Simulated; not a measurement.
# ThSiO4 (I4_1/amd): the host for defect calculations, part 3 of 3

Before any defect goes in: ThSiO4 (I4_1/amd) at rest, and how it screens a charge.

Plane-wave PAW DFT, r2SCAN; relaxation of the host's cell and atoms (the session's first sound run).

So far. Step 3 (Dielectric tensors of the host): The principal values of the electronic dielectric tensor are 3.70, 3.70 and 3.93. The principal values of the static dielectric tensor are 12.47, 14.53 and 14.53.

## Step 7: Defect free supercell relaxed from displaced atoms

This step: plane-wave PAW DFT, r2SCAN; relaxation of the defect-free supercell from random displacements, a test of the host's stability.

pristine.rattled/input.yaml

```yaml
crystal:
  lattice:
    - [0.0, 7.1510807951, 6.327885236]
    - [7.1510807951, 0.0, 6.327885236]
    - [7.1510807951, 7.1510807951, 0.0]
  atoms:
    - { symbol: Th, position: [0.0, 0.0, 0.5] }
    - { symbol: Th, position: [0.25, 0.25, 0.75] }
    - { symbol: Th, position: [0.5, 0.5, 0.0] }
    - { symbol: Th, position: [0.75, 0.75, 0.25] }
    - { symbol: Th, position: [0.125, 0.625, 0.375] }
    - { symbol: Th, position: [0.375, 0.875, 0.625] }
    - { symbol: Th, position: [0.625, 0.125, 0.875] }
    - { symbol: Th, position: [0.875, 0.375, 0.125] }
    - { symbol: Si, position: [0.0, 0.0, 0.0] }
    - { symbol: Si, position: [0.25, 0.25, 0.25] }
    - { symbol: Si, position: [0.5, 0.5, 0.5] }
    - { symbol: Si, position: [0.75, 0.75, 0.75] }
    - { symbol: Si, position: [0.125, 0.625, 0.875] }
    - { symbol: Si, position: [0.375, 0.875, 0.125] }
    - { symbol: Si, position: [0.625, 0.125, 0.375] }
    - { symbol: Si, position: [0.875, 0.375, 0.625] }
    - { symbol: O, position: [0.244476164, 0.4206931802, 0.255523836] }
    - { symbol: O, position: [0.494476164, 0.6706931802, 0.505523836] }
    - { symbol: O, position: [0.744476164, 0.9206931802, 0.755523836] }
    - { symbol: O, position: [0.994476164, 0.1706931802, 0.005523836] }
    - { symbol: O, position: [0.119476164, 0.7956931802, 0.7043068198] }
    - { symbol: O, position: [0.369476164, 0.0456931802, 0.9543068198] }
    - { symbol: O, position: [0.619476164, 0.2956931802, 0.2043068198] }
    - { symbol: O, position: [0.869476164, 0.5456931802, 0.4543068198] }
    - { symbol: O, position: [0.0456931802, 0.369476164, 0.630523836] }
    - { symbol: O, position: [0.2956931802, 0.619476164, 0.880523836] }
    - { symbol: O, position: [0.5456931802, 0.869476164, 0.130523836] }
    - { symbol: O, position: [0.7956931802, 0.119476164, 0.380523836] }
    - { symbol: O, position: [0.1706931802, 0.994476164, 0.8293068198] }
    - { symbol: O, position: [0.4206931802, 0.244476164, 0.0793068198] }
    - { symbol: O, position: [0.6706931802, 0.494476164, 0.3293068198] }
    - { symbol: O, position: [0.9206931802, 0.744476164, 0.5793068198] }
    - { symbol: O, position: [0.0793068198, 0.255523836, 0.244476164] }
    - { symbol: O, position: [0.3293068198, 0.505523836, 0.494476164] }
    - { symbol: O, position: [0.5793068198, 0.755523836, 0.744476164] }
    - { symbol: O, position: [0.8293068198, 0.005523836, 0.994476164] }
    - { symbol: O, position: [0.2043068198, 0.880523836, 0.2956931802] }
    - { symbol: O, position: [0.4543068198, 0.130523836, 0.5456931802] }
    - { symbol: O, position: [0.7043068198, 0.380523836, 0.7956931802] }
    - { symbol: O, position: [0.9543068198, 0.630523836, 0.0456931802] }
    - { symbol: O, position: [0.130523836, 0.4543068198, 0.869476164] }
    - { symbol: O, position: [0.380523836, 0.7043068198, 0.119476164] }
    - { symbol: O, position: [0.630523836, 0.9543068198, 0.369476164] }
    - { symbol: O, position: [0.880523836, 0.2043068198, 0.619476164] }
    - { symbol: O, position: [0.005523836, 0.8293068198, 0.1706931802] }
    - { symbol: O, position: [0.255523836, 0.0793068198, 0.4206931802] }
    - { symbol: O, position: [0.505523836, 0.3293068198, 0.6706931802] }
    - { symbol: O, position: [0.755523836, 0.5793068198, 0.9206931802] }
basis:
  ecutwfc: 500
  xc_grid: 2
hamiltonian:
  xc: r2scan
kpoints:
  mp_grid: { grid: [1, 1, 1] }
scf:
  occupations: { method: fermi_dirac, width: 0.01 }
  max_iter: 80
output:
  forces: true
relax:
  f_tol: 0.01
  max_steps: 120
  random_displacement: { amplitude: 0.08, seed: 8174 }
checkpoint:
  write: "../pristine.rattled.run"
  compress: false
  write_wavefunctions: false
  write_every: 100000
```

Started as:

```bash
> dft run input.yaml --threads 4 --pin off --max-ram 7536MiB --backend cpu --events-out ev --progress --plain --runs-dir out
```

Numbers of over 12 decimals in the logs are rounded to 6 here.

The log of the run:

```text
[...]
Crystal: 48 atoms, lattice volume = 647.190 Å³
Basis set: ecut = 500 eV, 16423 PW (Γ), exchange–correlation on 144×144×150 points (8 copies of the dense FFT grid, shifted against one another)
Bands: 208, of which v1, the nominal top of the filled ones, is band 160 counted from 1 (159 counted from 0)
Symmetry: 1 space group operations
k-points: 1
[...]
SCF iter   1: F=—  HF=-129349.634375 eV  |F-HF|=—  |Δ(HF+E_count)|=         —  Δρ=1.09e-2  dr2=9.97e-1  dr2_τ=3.40e0  ethr=1.77e-3  ⟨swp⟩=7.0  Hψ=867  notcnv=0  defer=20
[...]
SCF iter   8: F=-129350.919975 eV  HF=-129350.919975 eV  |F-HF|=1.75e-7  |Δ(HF+E_count)|=   6.86e-8  Δρ=8.33e-6  dr2=3.72e-7  dr2_τ=4.69e-8  ethr=7.81e-10  ⟨swp⟩=4.0  Hψ=582  notcnv=0
SCF 1 converged in 8 iterations: F = -129350.919975 eV  dr2 = 3.72e-7
[...]
relax step   1: F+E_penalty+E_count = -129350.91997522 eV  Δ(F+E_penalty+E_count) = +0.000e0 eV  max|allowed force component| = 5.274e0 eV/Å  Δτ_max = 0.0000 Å  (8 SCF iters, dr2 threshold 2.50e-6 eV, accepted)
[...]
relax step   2: F+E_penalty+E_count = -129352.31323826 eV  Δ(F+E_penalty+E_count) = -1.393e0 eV  max|allowed force component| = 3.669e0 eV/Å  Δτ_max = 0.1950 Å  (7 SCF iters, dr2 threshold 1.00e-4 eV, accepted)
relax step   3: F+E_penalty+E_count = -129354.54112374 eV  Δ(F+E_penalty+E_count) = -2.228e0 eV  max|allowed force component| = 6.544e-2 eV/Å  Δτ_max = 0.1216 Å  (6 SCF iters, dr2 threshold 1.00e-4 eV, accepted)
relax step   4: F+E_penalty+E_count = -129354.54270308 eV  Δ(F+E_penalty+E_count) = -1.579e-3 eV  max|allowed force component| = 3.233e-3 eV/Å  Δτ_max = 0.0076 Å  (6 SCF iters, dr2 threshold 2.68e-7 eV, accepted)
[...]
SCF iter   2: F=-129354.542703 eV  HF=-129354.542703 eV  |F-HF|=5.82e-9  |Δ(HF+E_count)|=   7.68e-9  Δρ=1.48e-6  dr2=1.17e-8  dr2_τ=7.19e-10  ethr=1.03e-11  ⟨swp⟩=3.0  Hψ=446  notcnv=0
SCF 5 converged in 2 iterations: F = -129354.542703 eV  dr2 = 1.17e-8
relax step   5: F+E_penalty+E_count = -129354.54270309 eV  Δ(F+E_penalty+E_count) = -5.224e-9 eV  max|allowed force component| = 3.200e-3 eV/Å  Δτ_max = 0.0000 Å  (2 SCF iters, accepted)
[...]
SCF iter   2: F=-129354.542703 eV  HF=-129354.542703 eV  |F-HF|=2.87e-9  |Δ(HF+E_count)|=   4.02e-9  Δρ=8.82e-7  dr2=5.19e-9  dr2_τ=2.13e-10  ethr=3.67e-12  ⟨swp⟩=2.0  Hψ=372  notcnv=0
SCF 6 converged in 2 iterations: F = -129354.542703 eV  dr2 = 5.19e-9
SCF converged after 2 iterations
Free energy (F): -129354.542703 eV
[...]
Internal energy: -129354.542703 eV  (E = F + TS)
E sigma→0 (E₀):  -129354.542703 eV
Fermi energy:    10.031308 eV
[...]
--- Forces (eV/Å), atoms counted from 1 ---
  atom   1  Th    -0.00001281    -0.00072357     0.00098075
  atom   2  Th    -0.00198551    -0.00319415    -0.00097196
  atom   3  Th     0.00112458    -0.00153626    -0.00054389
  atom   4  Th    -0.00028437    -0.00171691     0.00060616
  atom   5  Th    -0.00052280    -0.00257326    -0.00033501
  atom   6  Th     0.00033176    -0.00065666    -0.00087163
  atom   7  Th    -0.00013580     0.00178078    -0.00129329
  atom   8  Th     0.00068597     0.00037713     0.00126120
  atom   9  Si     0.00007239    -0.00020183    -0.00039867
  atom  10  Si     0.00077198     0.00200071     0.00031913
  atom  11  Si     0.00034414     0.00116489     0.00081170
  atom  12  Si     0.00089159    -0.00047089     0.00044878
  atom  13  Si    -0.00063321     0.00050438     0.00053313
  atom  14  Si    -0.00038137     0.00091357    -0.00018849
  atom  15  Si    -0.00167384     0.00128335    -0.00082158
  atom  16  Si    -0.00063761    -0.00098076    -0.00024073
  atom  17  O     -0.00067744     0.00046180    -0.00013080
  atom  18  O     -0.00060156    -0.00040015     0.00037626
  atom  19  O     -0.00050362    -0.00095553     0.00041681
  atom  20  O     -0.00027822    -0.00006052     0.00030818
  atom  21  O     -0.00113014     0.00301328    -0.00027529
  atom  22  O      0.00025787     0.00054486    -0.00116299
  atom  23  O      0.00029431     0.00020398     0.00060669
  atom  24  O      0.00037731     0.00110229     0.00126799
  atom  25  O      0.00036616     0.00060771    -0.00044366
  atom  26  O     -0.00055396     0.00049343    -0.00029126
  atom  27  O      0.00049921     0.00085910     0.00087155
  atom  28  O      0.00061734     0.00064269     0.00020455
  atom  29  O      0.00110595     0.00097202    -0.00138245
  atom  30  O      0.00055246    -0.00030951    -0.00063142
  atom  31  O     -0.00082296    -0.00108525     0.00080499
  atom  32  O      0.00156593    -0.00027010    -0.00089047
  atom  33  O     -0.00021533    -0.00027731    -0.00042296
  atom  34  O      0.00000741    -0.00167648    -0.00203931
  atom  35  O      0.00042236     0.00069412     0.00028341
  atom  36  O     -0.00018028     0.00048211    -0.00002591
  atom  37  O      0.00042822     0.00011784     0.00039569
  atom  38  O      0.00098880     0.00038455     0.00049766
  atom  39  O     -0.00271280    -0.00051781    -0.00049437
  atom  40  O     -0.00080748     0.00030369     0.00116813
  atom  41  O      0.00168063     0.00036316    -0.00039819
  atom  42  O     -0.00031446     0.00018109     0.00092341
  atom  43  O     -0.00002032     0.00016499    -0.00048775
  atom  44  O     -0.00016775    -0.00101905     0.00028916
  atom  45  O      0.00037499    -0.00193795     0.00128461
  atom  46  O      0.00017398    -0.00054439     0.00062880
  atom  47  O      0.00014186     0.00062773    -0.00023822
  atom  48  O      0.00125559     0.00077276     0.00011059
  max |Σ_I F_I| component: 4.19e-4 eV/Å
--- Relaxed structure (5 steps of the walk, 5 accepted, 0 SCFs on fresh bases) ---
  F+E_penalty+E_count = -129354.54270309 eV   max|allowed force component| = 3.200e-3 eV/Å
  atoms:
    - { symbol: Th, position: [-0.000196, -0.000463, 0.498121] }
    - { symbol: Th, position: [0.249864, 0.249503, 0.748246] }
    - { symbol: Th, position: [0.499809, 0.499542, -0.001894] }
    - { symbol: Th, position: [0.749856, 0.749482, 0.248243] }
    - { symbol: Th, position: [0.124911, 0.624445, 0.373197] }
    - { symbol: Th, position: [0.374779, 0.874584, 0.623140] }
    - { symbol: Th, position: [0.624902, 0.124462, 0.873184] }
    - { symbol: Th, position: [0.874768, 0.374557, 0.123149] }
    - { symbol: Si, position: [-0.000132, -0.000521, -0.001784] }
    - { symbol: Si, position: [0.249808, 0.249539, 0.248101] }
    - { symbol: Si, position: [0.499862, 0.499497, 0.498223] }
    - { symbol: Si, position: [0.749833, 0.749514, 0.748104] }
    - { symbol: Si, position: [0.124744, 0.624599, 0.873149] }
    - { symbol: Si, position: [0.374872, 0.874480, 0.123175] }
    - { symbol: Si, position: [0.624763, 0.124584, 0.373148] }
    - { symbol: Si, position: [0.874884, 0.374471, 0.623210] }
    - { symbol: O, position: [0.244291, 0.420176, 0.253629] }
    - { symbol: O, position: [0.494330, 0.670143, 0.503744] }
    - { symbol: O, position: [0.744313, 0.920138, 0.753659] }
    - { symbol: O, position: [0.994349, 0.170117, 0.003750] }
    - { symbol: O, position: [0.119212, 0.795257, 0.702514] }
    - { symbol: O, position: [0.369379, 0.045126, 0.952526] }
    - { symbol: O, position: [0.619254, 0.295221, 0.202503] }
    - { symbol: O, position: [0.869345, 0.545099, 0.452567] }
    - { symbol: O, position: [0.045533, 0.368977, 0.628698] }
    - { symbol: O, position: [0.295383, 0.619100, 0.878661] }
    - { symbol: O, position: [0.545514, 0.868950, 0.128699] }
    - { symbol: O, position: [0.795413, 0.119058, 0.378657] }
    - { symbol: O, position: [0.170491, 0.994021, 0.827540] }
    - { symbol: O, position: [0.420463, 0.244031, 0.077460] }
    - { symbol: O, position: [0.670512, 0.493964, 0.327601] }
    - { symbol: O, position: [0.920486, 0.744018, 0.577459] }
    - { symbol: O, position: [0.079160, 0.255054, 0.242599] }
    - { symbol: O, position: [0.329241, 0.505017, 0.492687] }
    - { symbol: O, position: [0.579184, 0.755043, 0.742584] }
    - { symbol: O, position: [0.829213, 0.005009, 0.992711] }
    - { symbol: O, position: [0.204219, 0.879997, 0.293808] }
    - { symbol: O, position: [0.454126, 0.130078, 0.543795] }
    - { symbol: O, position: [0.704240, 0.380000, 0.793850] }
    - { symbol: O, position: [0.954098, 0.630069, 0.043804] }
    - { symbol: O, position: [0.130304, 0.453947, 0.867611] }
    - { symbol: O, position: [0.380375, 0.703842, 0.117657] }
    - { symbol: O, position: [0.630298, 0.953934, 0.367630] }
    - { symbol: O, position: [0.880397, 0.203815, 0.617713] }
    - { symbol: O, position: [0.005392, 0.828810, 0.168849] }
    - { symbol: O, position: [0.255328, 0.078888, 0.418741] }
    - { symbol: O, position: [0.505369, 0.328853, 0.668867] }
    - { symbol: O, position: [0.755347, 0.578854, 0.918730] }
```

Wall time 33 s (4 threads of Arm Neoverse V1, shared host); peak memory 1 GiB; 2.1 min of CPU time.

Step by step:

| step | energy less that of the first step (eV) | largest force component (eV/Å) |
| --- | --- | --- |
| 1 | 0.0000 | 5.2740 |
| 2 | -1.3933 | 3.6694 |
| 3 | -3.6211 | 0.0654 |
| 4 | -3.6227 | 0.0032 |
| 5 | -3.6227 | 0.0032 |

The relaxation ends 75 meV an atom lower than the displaced start, with a largest force component of 0.0032 eV/Å.

## Step 8: Results

| Property | Result |
| --- | --- |
| primitive cell vectors, lengths | 5.965, 5.965, 5.965 Å |
| electronic dielectric constant | principal values (3.70, 3.70, 3.93) |
| static dielectric constant | principal values (12.47, 14.53, 14.53) |
| gap on the k-mesh of the response run (PBEsol) | 4.90 eV |
| supercell relaxed in its symmetry less the displaced and relaxed one | 0.000 eV |
| energy an atom at the zone centre alone less that on the dense mesh | 0.000 eV |

What this shows: Step 7: The energy fell by 3.623 eV from the randomly displaced start; the atoms end within 0.005 Å of the sites as typed, once the mean shift is taken out. The displaced cell ends within 0.01 eV of the symmetric one relaxed in its symmetry, so no lower structure shows in this supercell. The k-mesh can miss the band edges, so this gap is an upper bound at this level. All at zero temperature.

[Logs are printed without paths, hosts, clocks, repeated set-up lines and the standing remarks that a program may print on its own settings, such as how far it seeks lower states.]

[Hosts, paths, dates, database ids (printed as entryN), source tags and the programs' standing remarks are cut or masked in the printed files.]

[Runs of the host that timed out are not shown.]

[For some hosts the program warned that the k-mesh of the response run may be too coarse for force constants and the static dielectric constant; such warnings are not always shown.]
